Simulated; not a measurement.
# BiSe (Fm-3m): following an unstable mode

Wanted: the energy along a soft mode of BiSe (Fm-3m) and the structure at the end.

Calculated with an electronic-structure code; DFT PBEsol, scalar-relativistic, plane waves, PAW; PAW set soft_1.

### 1. Starting point

Symmetry: Fm-3m, No. 225, cubic system. Conventional cell: a = 6.061 Å, b = 6.061 Å, c = 6.061 Å, α = 90.00°, β = 90.00°, γ = 90.00°. Nearest to Bi lie 6 Se at 3.03 Å. Nearest to Se lie 6 Bi at 3.03 Å. Farther neighbours and most contacts between anions are not listed.

### 2. Phonons on a q mesh

The cell comes from relaxations at this level that are not shown. Stability and thermal properties need the whole zone. Linear response on a 4×4×4 q mesh gives force constants as far as a supercell of that size would.

File input.yaml:

```yaml
crystal:
  lattice:
    - [0.0, 3.0302887857, 3.0302887857]
    - [3.0302887857, 0.0, 3.0302887857]
    - [3.0302887857, 3.0302887857, 0.0]
  atoms:
    - { symbol: Bi, position: [0.0, 0.0, 0.0] }
    - { symbol: Se, position: [0.5, 0.5, 0.5] }
kpoints:
  mp_grid: { grid: [12, 12, 12] }
hamiltonian:
  xc: pbesol
  pseudopotentials: { kind: paw, paw: { folder: soft_1 }, xc_functional: pbe }
scf:
  occupations: { method: methfessel_paxton, width: 0.2 }
output:
  eigenvalues: true
phonons:
  method: dfpt
  qmesh: [4, 4, 4]
  temperatures: { t_max: 1000, t_step: 50 }
  qpath:
    path:
      - [[0.0, 0.0, 0.0], [0.5, 0.0, 0.5], [0.625, 0.25, 0.625]]
      - [[0.375, 0.375, 0.75], [0.0, 0.0, 0.0], [0.5, 0.5, 0.5], [0.5, 0.25, 0.75], [0.5, 0.0, 0.5]]
    npoints: 10
```

Run with:

```
dft run input.yaml --threads 4 --pin off --max-ram 10240MiB --backend cpu --events-out ev --progress --plain --runs-dir out
```

Numbers of over 12 decimals in the logs are rounded to 6 here.

The program printed:

```text
Engine: dft, aarch64-unknown-linux-gnu
Pseudopotentials: kind: paw
Pseudopotential: Bi, paw, valence charge 15, recommended cutoff 420 eV (normal), soft_1/Bi.paw
Pseudopotential: Se, paw, valence charge 16, recommended cutoff 420 eV (normal), soft_1/Se.paw
Functional definition: PBEsol
  exchange = pbesol_x
  correlation = pbesol_c
Crystal: 2 atoms, lattice volume = 55.652 Å³
Basis set: ecut = 420 eV, 1067 PW (Γ), exchange–correlation on 60×60×60 points (8 copies of the dense FFT grid, shifted against one another)
Bands: 20, of which v1, the nominal top of the filled ones, is band 16 counted from 1 (15 counted from 0)
Symmetry: 48 space group operations
k-points: 72 of 1728
Non-local potential: Bi, projectors of the file, l = 0: 2, l = 1: 2, l = 2: 2, l = 3: 1
Non-local potential: Se, projectors of the file, l = 0: 2, l = 1: 2, l = 2: 3, l = 3: 1
PAW form: soft (Blöchl's): semilocal exchange-correlation on the pseudo side does not see the compensation charge
PAW frozen core: Bi, regenerated for the run's functional, and the local potential with it (the file was generated under x = pbe(κ = 0.804, μ = 0.219515), c = pbe(β = 0.066725))
PAW frozen core: Se, regenerated for the run's functional, and the local potential with it (the file was generated under x = pbe(κ = 0.804, μ = 0.219515), c = pbe(β = 0.066725))
PAW one-centre angular grid: Bi, 590 points (default); XC on 64 Gauss nodes
PAW one-centre angular grid: Se, 590 points (default); XC on 64 Gauss nodes
Initial density: superposition of atomic densities (chi_scale 0.1, normalization cell, long waves kept (reshape's long-wave potential 0.00 eV rms))
Initial wavefunctions: pseudopotential atomic-orbital guess
Functional: x = pbesol(κ = 0.804, μ = 0.123457), c = pbesol(β = 0.046)
SCF iter   1: F=—  HF=-17669.204036 eV  |F-HF|=—  |Δ(HF+E_count)|=         —  Δρ=2.42e-2  dr2=4.57e-1  ethr=3.10e-3  ⟨swp⟩=5.7  Hψ=6682  notcnv=0
preconditioner: auto → Kerker (q_TF=auto, 2.475 Å⁻¹)  [metal: Δε(μ)=0.026 eV  Ē_g=10.418 eV  σ=0.200 eV  W_gap=0.11  n_scr=14 (ndim 8)  ℏωp=16.5 eV  f_vac=0.000  D(μ)=1.15/eV (n_scr^D=8)]
SCF iter   2: F=—  HF=-17669.082461 eV  |F-HF|=—  |Δ(HF+E_count)|=   1.22e-1  S|Δr|=    0.00e0  Δρ=1.28e-2  dr2=9.74e-2  ethr=1.48e-3  ⟨swp⟩=2.0  Hψ=2286  notcnv=0  defer=24
SCF iter   3: F=—  HF=-17669.048693 eV  |F-HF|=—  |Δ(HF+E_count)|=   3.38e-2  S|Δr|=    0.00e0  Δρ=3.55e-3  dr2=4.95e-3  ethr=3.14e-4  ⟨swp⟩=2.1  Hψ=2836  notcnv=0  defer=24
SCF iter   4: F=—  HF=-17669.047193 eV  |F-HF|=—  |Δ(HF+E_count)|=   1.50e-3  S|Δr|=    0.00e0  Δρ=1.22e-3  dr2=1.04e-3  ethr=1.60e-5  ⟨swp⟩=2.0  Hψ=2654  notcnv=0  defer=24
SCF iter   5: F=—  HF=-17669.047165 eV  |F-HF|=—  |Δ(HF+E_count)|=   2.80e-5  S|Δr|=    0.00e0  Δρ=3.60e-4  dr2=9.65e-5  ethr=3.34e-6  ⟨swp⟩=2.6  Hψ=2451  notcnv=0  defer=24
SCF iter   6: F=—  HF=-17669.047174 eV  |F-HF|=—  |Δ(HF+E_count)|=   8.45e-6  S|Δr|=    0.00e0  Δρ=1.19e-4  dr2=1.28e-5  ethr=3.11e-7  ⟨swp⟩=2.1  Hψ=2539  notcnv=0  defer=24
SCF iter   7: F=—  HF=-17669.047179 eV  |F-HF|=—  |Δ(HF+E_count)|=   5.33e-6  S|Δr|=    0.00e0  Δρ=3.04e-5  dr2=6.34e-7  ethr=4.13e-8  ⟨swp⟩=2.7  Hψ=2358  notcnv=0  defer=24
SCF iter   8: F=—  HF=-17669.047173 eV  |F-HF|=—  |Δ(HF+E_count)|=   5.90e-6  S|Δr|=    0.00e0  Δρ=3.95e-6  dr2=1.14e-8  ethr=2.04e-9  ⟨swp⟩=2.0  Hψ=1796  notcnv=0  defer=24
SCF iter   9: F=—  HF=-17669.047173 eV  |F-HF|=—  |Δ(HF+E_count)|=  1.13e-10  S|Δr|=    0.00e0  Δρ=5.88e-7  dr2=1.54e-10  ethr=3.68e-11  ⟨swp⟩=2.0  Hψ=2557  notcnv=0  defer=24
SCF iter  10: F=-17669.047173 eV  HF=-17669.047173 eV  |F-HF|=7.28e-12  |Δ(HF+E_count)|=  6.91e-11  S|Δr|=    0.00e0  Δρ=7.57e-8  dr2=2.36e-12  ethr=1.00e-12  ⟨swp⟩=5.9  Hψ=7590  notcnv=0
SCF 1 converged in 10 iterations: F = -17669.047173 eV  dr2 = 2.36e-12
  greatest PAW one-centre occupation: 1.000 electrons in one spin orbital (limit 2), on the Se atom at site 1 (counted from 0), in its partial waves of l = 2
phonons: the bands overlap, so this run is a metal and interpolates without the dipole-dipole term. If the crystal is really an insulator or semiconductor, its LO-TO splitting is missing
NSCF: frozen V_eff on 72 k-points
WARN: eigensolver did not converge in 11 slots of this pass, the one above among them; of largest residual over every band (k=40): 1 band(s) unlocked (lowest unlocked band 19, counted from 0; max residual 2.79e-3 eV among the unlocked bands, 2.79e-3 eV over every band); of lowest unlocked band (k=27): band 19
NSCF: frozen V_eff on 163 k-points
DFPT response loops at q = (0, 0, 0) (fractional): preconditioner auto → Kerker (q_TF=auto, 2.475 Å⁻¹) (partly filled bands, converged f_vac=0.003); β = 1.00, the filter's whole step (`scf.mixing.beta` (0.50) is not read by the response loops under this deck's `scf.mixing.preconditioner`; to damp them name `kerker` or `kerker_dos`, under which they read `scf.mixing.beta`, and type it under 1.00, their step now; both keys bind the ground state too); Broyden in place of MSR1
NSCF: frozen V_eff on 1872 k-points
DFPT response loops at q = (0, 0, 0.25) (fractional): mixed as the last ones told, above
NSCF: frozen V_eff on 952 k-points
DFPT response loops at q = (0, 0, -0.5) (fractional): mixed as the last ones told, above
NSCF: frozen V_eff on 1020 k-points
DFPT response loops at q = (0, 0.25, 0.25) (fractional): mixed as the last ones told, above
NSCF: frozen V_eff on 3456 k-points
DFPT response loops at q = (0, 0.25, -0.5) (fractional): mixed as the last ones told, above
NSCF: frozen V_eff on 1872 k-points
DFPT response loops at q = (0, 0.25, -0.25) (fractional): mixed as the last ones told, above
NSCF: frozen V_eff on 560 k-points
DFPT response loops at q = (0, -0.5, -0.5) (fractional): mixed as the last ones told, above
NSCF: frozen V_eff on 1020 k-points
DFPT response loops at q = (0.25, -0.5, -0.25) (fractional): mixed as the last ones told, above
SCF converged after 10 iterations
Stability not checked: this state was not tested for a lower state beside it, because cold or Methfessel-Paxton smearing, or corrected tetrahedra, fill the levels in a way that the test cannot read (fill_not_monotonic; see scf.lower_state_search)
Free energy (F): -17669.047173 eV
Harris-Foulkes:  -17669.047173 eV  (|F-HF|=7.28e-12)
Internal energy: -17669.048600 eV  (E = F + TS)
E sigma→0 (E₀):  -17669.047530 eV
Entropy (-TS):   0.001427 eV (0.713 meV/atom)
Fermi energy:    10.389057 eV
--- Per-component energies (eV) ---
  E_band       = -467.083131
  E_kinetic    = 362.934736
  E_local      = -3857.159228  (includes V_loc(G=0)·N_el)
  E_nonlocal   = 58.510143
  E_hartree    = 1836.834920
  E_xc         = -235.385093
  E_vxc        = -221.640835  (∫ρ·V_xc dr)
  E_paw        = -12594.618942  (= ΣΔE_a)
  E_vpaw       = -483.397628  (= ΣTr[D̂ρ^β])
  E_aug_tail   = -0.000101  (compensation charges beyond the density's cutoff)
  E_ewald      = -3241.263282
  E_core_change = 1.098246  (= ΣΔE_core)
  E_smearing   = 0.001427  (= −TS)
  E_closure    = -0.000000  (closes the sum)
  Σ components = -17669.047173   (vs F -17669.047173, Δ=0.00e0)
--- Band table (eV; the first three rows and the last of 72) ---
  k-point 0: bands = [... 12 lower, 7.3056, 7.3056, 7.3056, 13.0267, 13.0267, 13.0267, 15.6152, 15.6152]
  k-point 1: bands = [... 12 lower, 7.3251, 7.3251, 7.3886, 12.5721, 12.7300, 12.7300, 15.4751, 15.7667]
  k-point 2: bands = [... 12 lower, 7.3853, 7.3853, 7.5980, 11.6770, 12.0656, 12.0656, 15.3828, 16.1858]
  k-point 71: bands = [... 12 lower, 4.7424, 4.7424, 8.3262, 10.2556, 14.0367, 14.0367, 16.4399, 16.4399]
--- Phonons (Γ-DFPT): 2 representative perturbations + reference (Σ response iterations 6) ---
  ASR residual: 4.951e-5 → 0.000e0 eV/Å²; symmetrization residual: 1.410e-5 eV/Å²
  ASR residual per site (eV/Å²): 3.60e-5 4.95e-5
  Γ frequencies (cm⁻¹): 0.00 0.00 0.00 107.48 107.48 107.48
--- Phonons (arbitrary-q DFPT): 8 irreducible q on the 4×4×4 mesh ---
  q = [0.0000, 0.0000, 0.0000] (star 1, of the zone-centre solve; hermiticity 1.16e-5, symmetrization 6.93e-12): -0.00 -0.00 0.00 107.48 107.48 107.48
  q = [0.0000, 0.0000, 0.2500] (star 8, 2 solved perturbations on 936 of 1728 k-point pairs; hermiticity 1.78e-5, symmetrization 1.40e-11): 44.27 44.27 58.27 84.93 84.93 106.30
  q = [0.0000, 0.0000, -0.5000] (star 4, 2 solved perturbations on 476 of 1728 k-point pairs; hermiticity 3.33e-13, symmetrization 4.32e-12): 64.28 64.28 93.03 116.37 116.37 133.69
  q = [0.0000, 0.2500, 0.2500] (star 6, 4 solved perturbations in 1608 linear systems a pass and spin channel, the states on 510 of 1728 k-point pairs; hermiticity 1.10e-5, symmetrization 6.81e-13): -15.99 -15.99 77.44 86.27 86.27 123.97
  q = [0.0000, 0.2500, -0.5000] (star 24, 4 solved perturbations in 5328 linear systems a pass and spin channel, the states on 1728 of 1728 k-point pairs; hermiticity 2.05e-5, symmetrization 4.08e-12): 51.20 55.57 67.72 89.98 93.15 103.01
  q = [0.0000, 0.2500, -0.2500] (star 12, 4 solved perturbations in 2892 linear systems a pass and spin channel, the states on 936 of 1728 k-point pairs; hermiticity 9.24e-6, symmetrization 3.76e-13): -35.16 65.06 68.72 86.25 115.21 127.92
  q = [0.0000, -0.5000, -0.5000] (star 3, 4 solved perturbations in 886 linear systems a pass and spin channel, the states on 280 of 1728 k-point pairs; hermiticity 1.42e-5, symmetrization 2.39e-12): -43.63 -43.63 28.39 65.41 65.41 74.06
  q = [0.2500, -0.5000, -0.2500] (star 6, 4 solved perturbations in 1544 linear systems a pass and spin channel, the states on 510 of 1728 k-point pairs; hermiticity 4.53e-6, symmetrization 2.92e-12): -14.95 -14.95 70.04 70.04 77.29 118.76
  sum rule: each row above includes the acoustic sum rule's correction from the zone centre's row sums; it moved no ω² by more than (0.41 cm⁻¹)²
  mesh force constants: q→R imaginary residual 2.26e-18; ASR residual 4.951e-5 → 0.000e0 eV/Å²; symmetrization residual 4.441e-15 eV/Å²
  interpolated dispersion: 62 rows × 6 modes
  density of states and harmonic sums: on the 20×20×20 q-mesh, interpolated from the force constants of a 4×4×4 supercell (no non-analytic term)
  largest difference from the sums on the solved wave vectors: F 9.34e-2 eV, S 1.16e-4 and C_V 2.42e-5 eV/K
  zero-point energy: 0.026807 eV/cell   skipped modes (ω ≤ 0): 139, of them read as no rigid motion or as one in doubt: 136 (4.373e-1 modes/cell left out, lowest -43.63 cm⁻¹)   left out of the sums: 7.29e-2 of the cell's modes: C_V's classical limit lies that fraction below 3 k_B per atom; for a crystal, a wire or a layer, F and S can be off by more, and a phonons.interpolated_qmesh denser along its periods is the remedy for the sampling
```

It took 5.8 min on 4 threads of Arm Neoverse V2, shared host; peak memory 4.2 GiB.

Numbers from this step:

```yaml
volume_per_atom: 27.83 Å³
gap_on_the_k_mesh: 0 eV
sum_rule_residual_before_enforcement: 4.95e-5 eV/Å²
lowest_frequency_on_the_path: -43.63 cm⁻¹
point_group: m-3m
highest_frequency_on_the_path_or_at_a_solved_wavevector: 133.7 cm⁻¹
highest_optical_mode_at_the_zone_centre_no_lo_to_term: 107.5 cm⁻¹
lowest_optical_zone_centre_mode: 107.5 cm⁻¹
lowest_mode_on_the_q_mesh_acoustic_modes_at_gamma_apart: -43.63 cm⁻¹
```

Frequencies (cm⁻¹) solved at each irreducible wavevector; negative means imaginary. Frequencies by wavevector, by row:

```
q in reciprocal lattice units  star  mode 1  mode 2  mode 3  mode 4  mode 5  mode 6
                        0 0 0     1       0       0       0   107.5   107.5   107.5
                     0 0 0.25     8    44.3    44.3    58.3    84.9    84.9   106.3
                     0 0 -0.5     4    64.3    64.3      93   116.4   116.4   133.7
                  0 0.25 0.25     6     -16     -16    77.4    86.3    86.3     124
                  0 0.25 -0.5    24    51.2    55.6    67.7      90    93.2     103
                 0 0.25 -0.25    12   -35.2    65.1    68.7    86.2   115.2   127.9
                  0 -0.5 -0.5     3   -43.6   -43.6    28.4    65.4    65.4    74.1
              0.25 -0.5 -0.25     6   -14.9   -14.9      70      70    77.3   118.8
```

Interpolated from a 4×4×4 q mesh. Phonon branches along the path, in cm⁻¹:

```
    point  branch 1  branch 2  branch 3  branch 4  branch 5  branch 6
        Γ         0         0         0       108       108       108
  halfway       -16       -16        77        86        86       124
        X       -44       -44        28        65        65        74
  halfway        12        20        22        66        71        73
        U       -13        56        66        72        82        94
jump to K       -13        56        66        72        82        94
  halfway       -36        59        68        77       104       120
        Γ         0         0         0       108       108       108
  halfway        44        44        58        85        85       106
        L        64        64        93       116       116       134
  halfway        57        59        76        94        95       127
        W       -15       -15        70        70        77       119
  halfway       -34        18        60        64        73        86
        X       -44       -44        28        65        65        74
```

The phonon branches as a text plot (rows in cm⁻¹):

```
    130 |                    **                 *******
    123 |    ****           *  **              *       ***
    115 |   *               **** *            * ****      **
    108 |***     *         *      ********  ** *    **      *
    100 |  *               *    **  **   ***  *      *
     93 |   *             *       ***     *     ****  *      *
     86 |    **** **     ** ****  **       *** *    *  **
     78 |      ***  *   ** *    *             *      ** ****  *
     71 |    **   ** *************           *         **********
     64 |           **** ******* *             *******      *****
     56 |   *            **     *           * *      ***
     49 |           *   *        ***       * *          *     *
     41 |  *            *         **        *
     34 |                           *     **
     27 |            **             *     *                    **
     19 | *            **            *   *                    *
     12 |              *             *  **               *  **
      4 |                               *
     -3 |*               *            **
    -10 | *               *          *                     *
    -18 |  *******                  *                     **
    -25 |                  *      **                        *  *
    -33 |         **        *** **                           *
    -40 |           ***        *                              ***
         Γ           X  U|K            Γ         L        W     X
```

Symmetry leaves 8 wavevectors to solve. The lowest mode among them, the acoustic zeros apart, lies at q = (0, -0.5, -0.5) and is imaginary, 43.6i cm⁻¹, so the energy falls along it.

### 3. The mode frozen in, largest atomic shift 0 Å

The mode followed lies at q = (0, 0.25, -0.25) with frequency 35.2i cm⁻¹, one of the unstable modes though not the softest. At small amplitude the distorted cell has space group no. 62 by a symmetry search on the positions. The undistorted cell that holds it gives the zero of energy on the same k mesh.

System of this step: BiSe. The structure is cubic, space group Fm-3m (No. 225). Conventional cell: a = 6.061 Å, b = 6.061 Å, c = 6.061 Å, α = 90.00°, β = 90.00°, γ = 90.00°. Nearest to Bi lie 6 Se at 3.03 Å. Se has 6 Bi at 3.03 Å nearest. Farther neighbours and most contacts between anions are not listed.

input.yaml, the sections that differ from step 2:

```yaml
crystal:
  lattice:
    - [0.0, 3.0302887857, 3.0302887857]
    - [-6.0605775713, 0.0, 0.0]
    - [0.0, -6.0605775713, 6.0605775713]
  atoms:
    - { symbol: Bi, position: [0.0, 1.0, 1.0] }
    - { symbol: Bi, position: [0.0, 0.0, 0.5] }
    - { symbol: Bi, position: [0.5, 0.5, 0.25] }
    - { symbol: Bi, position: [0.5, 0.5, 0.75] }
    - { symbol: Se, position: [0.0, 0.5, 0.0] }
    - { symbol: Se, position: [0.0, 0.5, 0.5] }
    - { symbol: Se, position: [0.5, 0.0, 0.25] }
    - { symbol: Se, position: [0.5, 0.0, 0.75] }
kpoints:
  mp_grid: { grid: [8, 6, 4] }
output:
  forces: true
  stress: true
  eigenvalues: true
# hamiltonian, scf: as in step 2
# phonons: removed
```

The program printed:

```text
[...]
Crystal: 8 atoms, lattice volume = 222.609 Å³
Basis set: ecut = 420 eV, 4367 PW (Γ), exchange–correlation on 60×90×120 points (8 copies of the dense FFT grid, shifted against one another)
Bands: 75, of which v1, the nominal top of the filled ones, is band 62 counted from 1 (61 counted from 0)
Symmetry: 32 space group operations
[...]
k-points: 60 of 192
[...]
k-point 0: bands = [... 58 lower, 8.0132, 8.0132, 10.0971, 10.0971, 10.5421, 10.5421, 12.7484, 13.0257, ... 9 higher]
  k-point 1: bands = [... 58 lower, 7.9455, 8.5385, 9.7767, 10.4428, 11.1133, 11.4134, 12.2248, 12.4199, ... 9 higher]
  k-point 2: bands = [... 58 lower, 8.0310, 8.0310, 10.8536, 10.8536, 11.2882, 11.2882, 12.2453, 12.2453, ... 9 higher]
  k-point 59: bands = [... 58 lower, 8.2332, 8.2332, 9.8966, 9.8966, 9.8966, 9.8966, 12.2151, 12.2151, ... 9 higher]
[key lines of the parts left out:]
SCF converged after 8 iterations
Free energy (F): -70676.156952 eV
Fermi energy:    10.388871 eV
P = ⅓ Tr σ = 0.0959 GPa (0.959 kbar)
```

Wall time 11 s (4 threads); peak memory 1.1 GiB.

This step gave:

```
pressure                         : 0.09587 GPa
energy from the undistorted cell : 0 meV/atom
```

The run ends at a pressure of 0.10 GPa.

### 4. The mode frozen in, largest atomic shift 0.14 Å

The atoms are moved along the unstable eigenvector, the largest shift by 0.14 Å, with the cell fixed.

input.yaml, the sections that differ from step 3:

```yaml
crystal:
  lattice:
    - [0.0, 3.0302887857, 3.0302887857]
    - [-6.0605775713, 0.0, 0.0]
    - [0.0, -6.0605775713, 6.0605775713]
  atoms:
    - { symbol: Bi, position: [0.0, 0.9923280935, 1.0] }
    - { symbol: Bi, position: [0.0, 0.0076719065, 0.5] }
    - { symbol: Bi, position: [0.5, 0.5076719065, 0.25] }
    - { symbol: Bi, position: [0.5, 0.4923280935, 0.75] }
    - { symbol: Se, position: [0.0, 0.4768998914, 0.0] }
    - { symbol: Se, position: [0.0, 0.5231001086, 0.5] }
    - { symbol: Se, position: [0.5, 0.0231001086, 0.25] }
    - { symbol: Se, position: [0.5, -0.0231001086, 0.75] }
# kpoints, hamiltonian, scf, output: as in step 3
```

The program printed:

```text
[...]
Crystal: 8 atoms, lattice volume = 222.609 Å³
Basis set: ecut = 420 eV, 4367 PW (Γ), exchange–correlation on 60×90×120 points (8 copies of the dense FFT grid, shifted against one another)
Bands: 75, of which v1, the nominal top of the filled ones, is band 62 counted from 1 (61 counted from 0)
Symmetry: 8 space group operations
[...]
k-points: 60 of 192
[...]
k-point 0: bands = [... 58 lower, 7.9936, 8.0443, 10.1044, 10.1380, 10.5456, 10.5695, 12.7503, 12.9315, ... 9 higher]
  k-point 1: bands = [... 58 lower, 7.9560, 8.5369, 9.7965, 10.4479, 11.1176, 11.4206, 12.1741, 12.3889, ... 9 higher]
  k-point 2: bands = [... 58 lower, 8.0690, 8.0690, 10.8359, 10.8359, 11.2747, 11.2747, 12.2093, 12.2093, ... 9 higher]
  k-point 59: bands = [... 58 lower, 8.1993, 8.1993, 9.9423, 9.9423, 9.9423, 9.9423, 12.1344, 12.1344, ... 9 higher]
[key lines of the parts left out:]
SCF converged after 9 iterations
Free energy (F): -70676.164722 eV
Fermi energy:    10.390545 eV
P = ⅓ Tr σ = 0.1442 GPa (1.442 kbar)
```

Elapsed: 12 s, on 4 threads; peak memory 1.1 GiB; 46 s of CPU time.

Numbers from this step:

```yaml
pressure: 0.1442 GPa
energy_from_the_undistorted_cell: -0.883 meV/atom
```

The energy, extrapolated to zero smearing, is -0.88 meV/atom against the undistorted cell.

The run ends at a pressure of 0.14 GPa, with forces up to 0.078 eV/Å.

(Part 1 of 3 ends here.)

[Logs are printed without paths, hosts, clocks, repeated set-up lines and the standing remarks that a program may print on its own settings, such as how far it seeks lower states.]

[Hosts, paths, dates, database ids (printed as entryN), source tags and the programs' standing remarks are cut or masked in the printed files.]
